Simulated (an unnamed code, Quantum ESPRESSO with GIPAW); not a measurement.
## PbTe: NMR parameters from first principles

Wanted: NMR shieldings for each site of PbTe.

Calculated with Quantum ESPRESSO with GIPAW 8.0dev (patched build); DFT, PBE, plane-wave PAW (pslibrary 1.0.0 recipes), scalar-relativistic, GIPAW; a patched development version of the program.

**1. The starting structure**

Symmetry: Fm-3m, No. 225, cubic system. Conventional cell: a = 6.462 Å, b = 6.462 Å, c = 6.462 Å, α = 90.00°, β = 90.00°, γ = 90.00°. Nearest to Pb lie 6 Te at 3.23 Å. Nearest to Te lie 6 Pb at 3.23 Å. Farther neighbours and most contacts between anions are not listed.

Structure file:

```cif
data_structure
_symmetry_space_group_name_H-M 'P 1'
_symmetry_Int_Tables_number 1
_cell_length_a 4.5693
_cell_length_b 4.5693
_cell_length_c 4.5693
_cell_angle_alpha 60.000
_cell_angle_beta 60.000
_cell_angle_gamma 60.000
_cell_volume 67.46
loop_
_atom_site_label
_atom_site_type_symbol
_atom_site_fract_x
_atom_site_fract_y
_atom_site_fract_z
_atom_site_occupancy
Pb1 Pb 0.00000 0.00000 0.00000 1
Te2 Te 0.50000 0.50000 0.50000 1
```

The cell is an entry of the Crystallography Open Database.

A relaxation of the atoms beforehand (Quantum ESPRESSO with GIPAW) moved none by more than 0.003 Å.

**2. Ground state**

GIPAW is a response on top of the ground state, so the wavefunctions come first. Their errors pass straight into the induced current, hence the tight threshold. No empty states are asked for: the response is solved without them. The mesh has a spacing of 0.15 Å⁻¹ at most. The PAW files were made with ld1.x from the pslibrary 1.0.0 recipes, with GIPAW reconstruction switched on.

scf.in

```
&control
  calculation = 'scf'
  prefix = 'x'
  outdir = './tmp/'
  pseudo_dir = './'
/
&system
  ibrav = 0
  nat = 2
  ntyp = 2
  ecutwfc = 55
  ecutrho = 330
  nbnd = 10
/
&electrons
  conv_thr = 1.0d-10
  mixing_beta = 0.7
  electron_maxstep = 100
/
ATOMIC_SPECIES
  Pb 207.200 Pb.pbe-dn-kjpaw_psl.1.0.0-gipaw.UPF
  Te 127.600 Te.pbe-n-kjpaw_psl.1.0.0-gipaw.UPF
CELL_PARAMETERS angstrom
  0.00000000 3.23100000 3.23100000
  3.23100000 0.00000000 3.23100000
  3.23100000 3.23100000 0.00000000
ATOMIC_POSITIONS crystal
  Pb 0.00000000 0.00000000 0.00000000
  Te 0.50000000 0.50000000 0.50000000
K_POINTS automatic
  12 12 12 0 0 0
```

Command:

```console
$ mpirun -np 4 pw.x -nk 4 -in scf.in > scf.out
```

Log:

```text
[...]
as large as its charge; the limit is 4.5
     Functions over the limit replaced by smooth ones with the moment of the charge, as mend_augmentation asks: 2
     This moves results (see INPUT_PW). Waves and levels in the save fit builds from 8.0dev_s219 on
     using ibrav=0 with symmetry is DISCOURAGED, use correct ibrav instead

     bravais-lattice index     =            0
     lattice parameter (alat)  =       8.6348  a.u.
     unit-cell volume          =     455.2369 (a.u.)^3
     number of atoms/cell      =            2
     number of atomic types    =            2
     number of electrons       =        20.00
     number of Kohn-Sham states=           10
     kinetic-energy cutoff     =      55.0000  Ry
     charge density cutoff     =     330.0000  Ry
     scf convergence threshold =      1.0E-10
     mixing beta               =       0.7000
     number of iterations used =            8  plain     mixing
     Exchange-correlation= SLA-PW-PBX-PBC
                           (   1   4   3   4   0   0   0)
[...]
Pb               14.00   207.20000     Pb( 1.00)
     Te                6.00   127.60000     Te( 1.00)

     48 Sym. Ops., with inversion, found
[...]
number of k points=    72
[...]
Dense  grid:    45863 G-vectors     FFT dimensions: (  50,  50,  50)

     Smooth grid:    25101 G-vectors     FFT dimensions: (  45,  45,  45)

     Initial potential from superposition of free atoms

     starting charge      19.9974, renormalised to      20.0000
     Starting wfcs are   13 randomized atomic wfcs

     Self-consistent Calculation

     iteration #  1     ecut=    55.00 Ry     beta= 0.70
     Davidson diagonalization with overlap
     ethr =  1.00E-02,  avg # of iterations =  1.3

     Threshold (ethr) on eigenvalues was too large:
     Diagonalizing with lowered threshold

     Davidson diagonalization with overlap
     ethr =  2.31E-04,  avg # of iterations =  3.8

     total energy              =   -1233.18004314 Ry
     estimated scf accuracy    <       0.03816068 Ry

     iteration #  2     ecut=    55.00 Ry     beta= 0.70
     Davidson diagonalization with overlap
     ethr =  1.91E-04,  avg # of iterations =  4.0

     total energy              =   -1233.19223135 Ry
     estimated scf accuracy    <       0.01455685 Ry

     iteration #  3     ecut=    55.00 Ry     beta= 0.70
[...]
total energy              =   -1233.19436269 Ry
     estimated scf accuracy    <       0.00059973 Ry

[...]
total energy              =   -1233.19505161 Ry
[...]
iteration # 13     ecut=    55.00 Ry     beta= 0.70
     Davidson diagonalization with overlap
     ethr =  1.48E-12,  avg # of iterations =  2.0

     total energy              =   -1233.19505161 Ry
     estimated scf accuracy    <          1.9E-10 Ry

     iteration # 14     ecut=    55.00 Ry     beta= 0.70
     Davidson diagonalization with overlap
     ethr =  9.60E-13,  avg # of iterations =  3.9

     The search for the lowest empty level did not converge at 1 k points, so a gap is not shown: raise nbnd to see it

     End of self-consistent calculation
     [one-electron energies left out]

!    total energy              =   -1233.19505161 Ry
     total all-electron energy =    -55353.314900 Ry
     estimated scf accuracy    <          8.1E-12 Ry

     The total energy is the sum of the following terms:
     one-electron contribution =     -42.30558650 Ry
     hartree contribution      =      35.81125905 Ry
     xc contribution           =     -49.17101485 Ry
     ewald contribution        =    -102.09821009 Ry
     one-center paw contrib.   =   -1075.43149923 Ry

     convergence has been achieved in  14 iterations
[...]
JOB DONE.
```

It took 22 s on 4 MPI ranks of AMD EPYC 7R43, shared host; peak memory 0.49 GiB; 86 s of CPU time.

It converged in 14 cycles to an estimated accuracy of 8e-12 Ry, on 72 irreducible k-points.

**3. GIPAW: job nmr**

A uniform field breaks periodicity, so gipaw.x applies it as a wave of small q and takes the limit. It solves for the first-order states, builds the induced current and gets the field at each nucleus by Biot–Savart; the PAW spheres add what the smooth waves miss near the nuclei. pawproj makes the reconstruction use the PAW data sets' own projectors.

nmr.in

```
&inputgipaw
  job = 'nmr'
  prefix = 'x'
  tmp_dir = './tmp/'
  restart_mode = 'from_scratch'
  verbosity = 'low'
  q_gipaw = 0.01
  spline_ps = .true.
  conv_threshold = 1.0d-11
  use_nmr_macroscopic_shape = .false.
  pawproj(1) = .true.
  pawproj(2) = .true.
/
```

Command:

```console
$ mpirun -np 4 gipaw.x -in nmr.in > nmr.out
```

Log:

```text
[banner, memory and clock lines left out]
[a note of our patched build left out]

     Parallelizing q-star over 1 images

     IMPORTANT: XC functional enforced from input :
     Exchange-correlation= PBE
                           (   1   4   3   4   0   0   0)
     Any further DFT definition will be discarded
     Please, verify this is what you really want

     In Te.pbe-n-kjpaw_psl.1.0.0-gipaw.UPF the largest augmentation function (projectors 2 and 3, L = 1) is 8.0 times
     as large as its charge; the limit is 4.5
     Functions over the limit replaced by smooth ones with the moment of the charge, as in the saved run: 2

[...]
alpha_pv=     33.5846 eV

     spline_ps is .false., expect some extrapolation errors

     q-space interpolation up to    66.00 Rydberg

     GIPAW job: nmr
     NMR macroscopic correction: no
[...]
Computing the magnetic susceptibility     isolve=0    ethr=  0.1000E-10
     Starting from scratch
     k-point #    1 of    72      pool #  1    cpu time:       1.2
[...]
End of magnetic susceptibility calculation

     f-sum rule (1st term):
           -20.4501         -0.0000         -0.0000
            -0.0000        -20.4501         -0.0000
            -0.0000         -0.0000        -20.4501

     f-sum rule (2nd term):
            -0.1604          0.0000          0.0000
             0.0000         -0.1604          0.0000
             0.0000          0.0000         -0.1604

     f-sum rule (should be   -20.6126):
           -20.6105         -0.0000         -0.0000
            -0.0000        -20.6105         -0.0000
            -0.0000         -0.0000        -20.6105

[... susceptibilities left out ...]
     Contributions to the NMR chemical shifts: -------------------------------

     Macroscopic shape contribution in ppm:                    0.00
             0.0000          0.0000          0.0000
             0.0000          0.0000          0.0000
             0.0000          0.0000          0.0000

     Core contribution in ppm:

     Atom  1  Pb  pos: (  0.000000  0.000000  0.000000)  core sigma:       11076.09
     Atom  2  Te  pos: (  0.707107  0.707107  0.707107)  core sigma:        5554.20

     Bare contribution in ppm:

     Atom  1  Pb  pos: (  0.000000  0.000000  0.000000)  bare sigma:         118.83
[...]
Atom  2  Te  pos: (  0.707107  0.707107  0.707107)  bare sigma:          41.98
[...]
Diamagnetic contribution in ppm:

     Atom  1  Pb  pos: (  0.000000  0.000000  0.000000)  dia sigma:          36.85
[...]
Atom  2  Te  pos: (  0.707107  0.707107  0.707107)  dia sigma:         -11.09
[...]
Paramagnetic contribution in ppm:

     Atom  1  Pb  pos: (  0.000000  0.000000  0.000000)  para sigma:       -3193.58
[...]
Atom  2  Te  pos: (  0.707107  0.707107  0.707107)  para sigma:       -2127.50
[...]
Paramagnetic US occ-occ contribution in ppm:

     Atom  1  Pb  pos: (  0.000000  0.000000  0.000000)  para_oo sigma:         -14.81
[...]
Atom  2  Te  pos: (  0.707107  0.707107  0.707107)  para_oo sigma:          -3.04
[...]
Paramagnetic US L_R Q_R contribution in ppm:

     Atom  1  Pb  pos: (  0.000000  0.000000  0.000000)  para_lq sigma:       -1954.71
[...]
Atom  2  Te  pos: (  0.707107  0.707107  0.707107)  para_lq sigma:         906.19
[...]
Total NMR chemical shifts in ppm: ---------------------------------------
     (adopting the Simpson convention for anisotropy and asymmetry)-----------

     Atom  1  Pb  pos: (  0.000000  0.000000  0.000000)  Total sigma:        6068.66
          6068.6627          0.0000          0.0000
             0.0000       6068.6627          0.0000
            -0.0000          0.0000       6068.6627

     Pb      1    anisotropy:      0.00    eta:    0.0000
[...]
Atom  2  Te  pos: (  0.707107  0.707107  0.707107)  Total sigma:        4360.74
          4360.7401          0.0000         -0.0000
             0.0000       4360.7401          0.0000
             0.0000          0.0000       4360.7401

     Te      2    anisotropy:     -0.00    eta:    0.0000
[...]
```

Wall time 5.4 min (4 MPI ranks); peak memory 0.34 GiB; 21 min of CPU time.

The f-sum rule is met to 0.0021 of 20.6 (0.01 %). Converged shieldings require that this miss be small, but a small miss does not prove them. This build smooths some augmentation functions of the files as it reads them, which, it says, moves results; by how much was not measured here.

From the symmetric part of each tensor, with principal values σ11 ≤ σ22 ≤ σ33: σ_iso is their mean, the span is σ33 − σ11 and the skew 3(σ_iso − σ22)/span. (gipaw.x prints an anisotropy in another convention.)

| site | atom no. | atoms in cell | σ_iso (ppm) | span (ppm) | skew |
| --- | --- | --- | --- | --- | --- |
| Pb | 1 | 1 | 6069 | 0 | - |
| Te | 2 | 1 | 4361 | 0 | - |

The macroscopic shape term is switched off. For a spherical sample the valence susceptibility of this run would add about 9 ppm to every site, a rough estimate, since the susceptibility converges slowly and lacks part of the PAW terms. Differences within the crystal don't depend on it, but shieldings of different compounds can't be compared to better than a few ppm without it.

Pb and Te sit on cubic site symmetry, where the tensor must be isotropic.

**4. Sites, surroundings and shifts**

Covalently bonded atoms count as neighbours within 1.18 times the sum of their radii. Otherwise a cation's neighbours lie within 1.2 times its shortest bond (1.3 for large cations, each anion's radius taken off where they differ), and an anion's are the cations that count it.

| site | atom no. | atoms in cell | surroundings | bonds (Å) | σ_iso (ppm) |
| --- | --- | --- | --- | --- | --- |
| Pb | 1 | 1 | PbTe6 | 3.231 | 6069 |
| Te | 2 | 1 | bound to Pb6 | 3.231 | 4361 |

**5. What the settings change**

Each row names what was changed: another mesh tests the sampling of the zone; another functional shows how far the paramagnetic term hangs on the exchange-correlation form; another cutoff tests the basis.

Changes of σ_iso (ppm) against the run above (PBE, cutoffs 55 and 330 Ry, mesh 12×12×12, 23 min). Times are CPU times of pw.x and gipaw.x together, on 4 MPI ranks of AMD EPYC 7R43, shared host; on a shared host they are rough. A run is marked as doubtful where the f-sum miss passes 0.015 electrons, or that much for each three atoms in larger cells (with Tl, Pb, Hg, Bi or Sn a third of that, or a mesh spacing over 0.26 Å⁻¹), or where the susceptibility is unphysically large.

```
                           run  CPU time  f-sum miss      Pb      Te
                 mesh 15×15×15    38 min      0.0010   -77.5   -23.6
                           LDA    23 min      0.0048  -231.2  -150.8
cutoffs 40 and 240 Ry (marked)    12 min       0.020   +16.0    -0.8
           mesh 7×7×7 (marked)   6.9 min       0.099  +226.2  +326.8
                      Wu-Cohen    23 min      0.0047   -42.1   -72.2
```

The largest move is +326.8 ppm, on Te, from mesh 7×7×7.

**6. Results**

| Property | Result |
| --- | --- |
| 207Pb shielding without shape term | 6069 ppm |
| 125Te shielding without shape term | 4361 ppm |

207Pb has one site (PbTe6), with isotropic shielding 6069 ppm (shape term left out). A shift needs a reference, δ = σ_ref − σ, fixed on measured compounds; for 207Pb of this kind at this level too few were at hand, or they scattered too widely about a line, so none is given. Going to mesh 15×15×15 changes no isotropic shielding by more than 77.5 ppm, a first measure of the error left in that respect. A higher cutoff was not carried through on these files. The largest change with the functional is 231.2 ppm in absolute shielding; part of that drops out once each functional has its own reference line. Spin-orbit coupling is missing, which matters for Pb and Te. The scalar-relativistic files are used with non-relativistic response operators, which weighs most on the heavy atoms' own shieldings. This build of gipaw.x prints that it is not audited and that its numbers are no references by themselves. It also reports spline_ps as false although the input sets it; why was not traced.

[Banner, clock, file and message-heading lines were taken out of the pw.x and gipaw.x logs.]

[Logs are printed without paths, hosts, clocks, repeated set-up lines and the standing remarks that a program may print on its own settings, such as how far it seeks lower states.]

[Hosts, paths, dates, database ids (printed as entryN), source tags and the programs' standing remarks are cut or masked in the printed files.]

[Where no reference line passes its bar on scatter, no shift is given, so a measured shift of this compound may stand uncompared.]
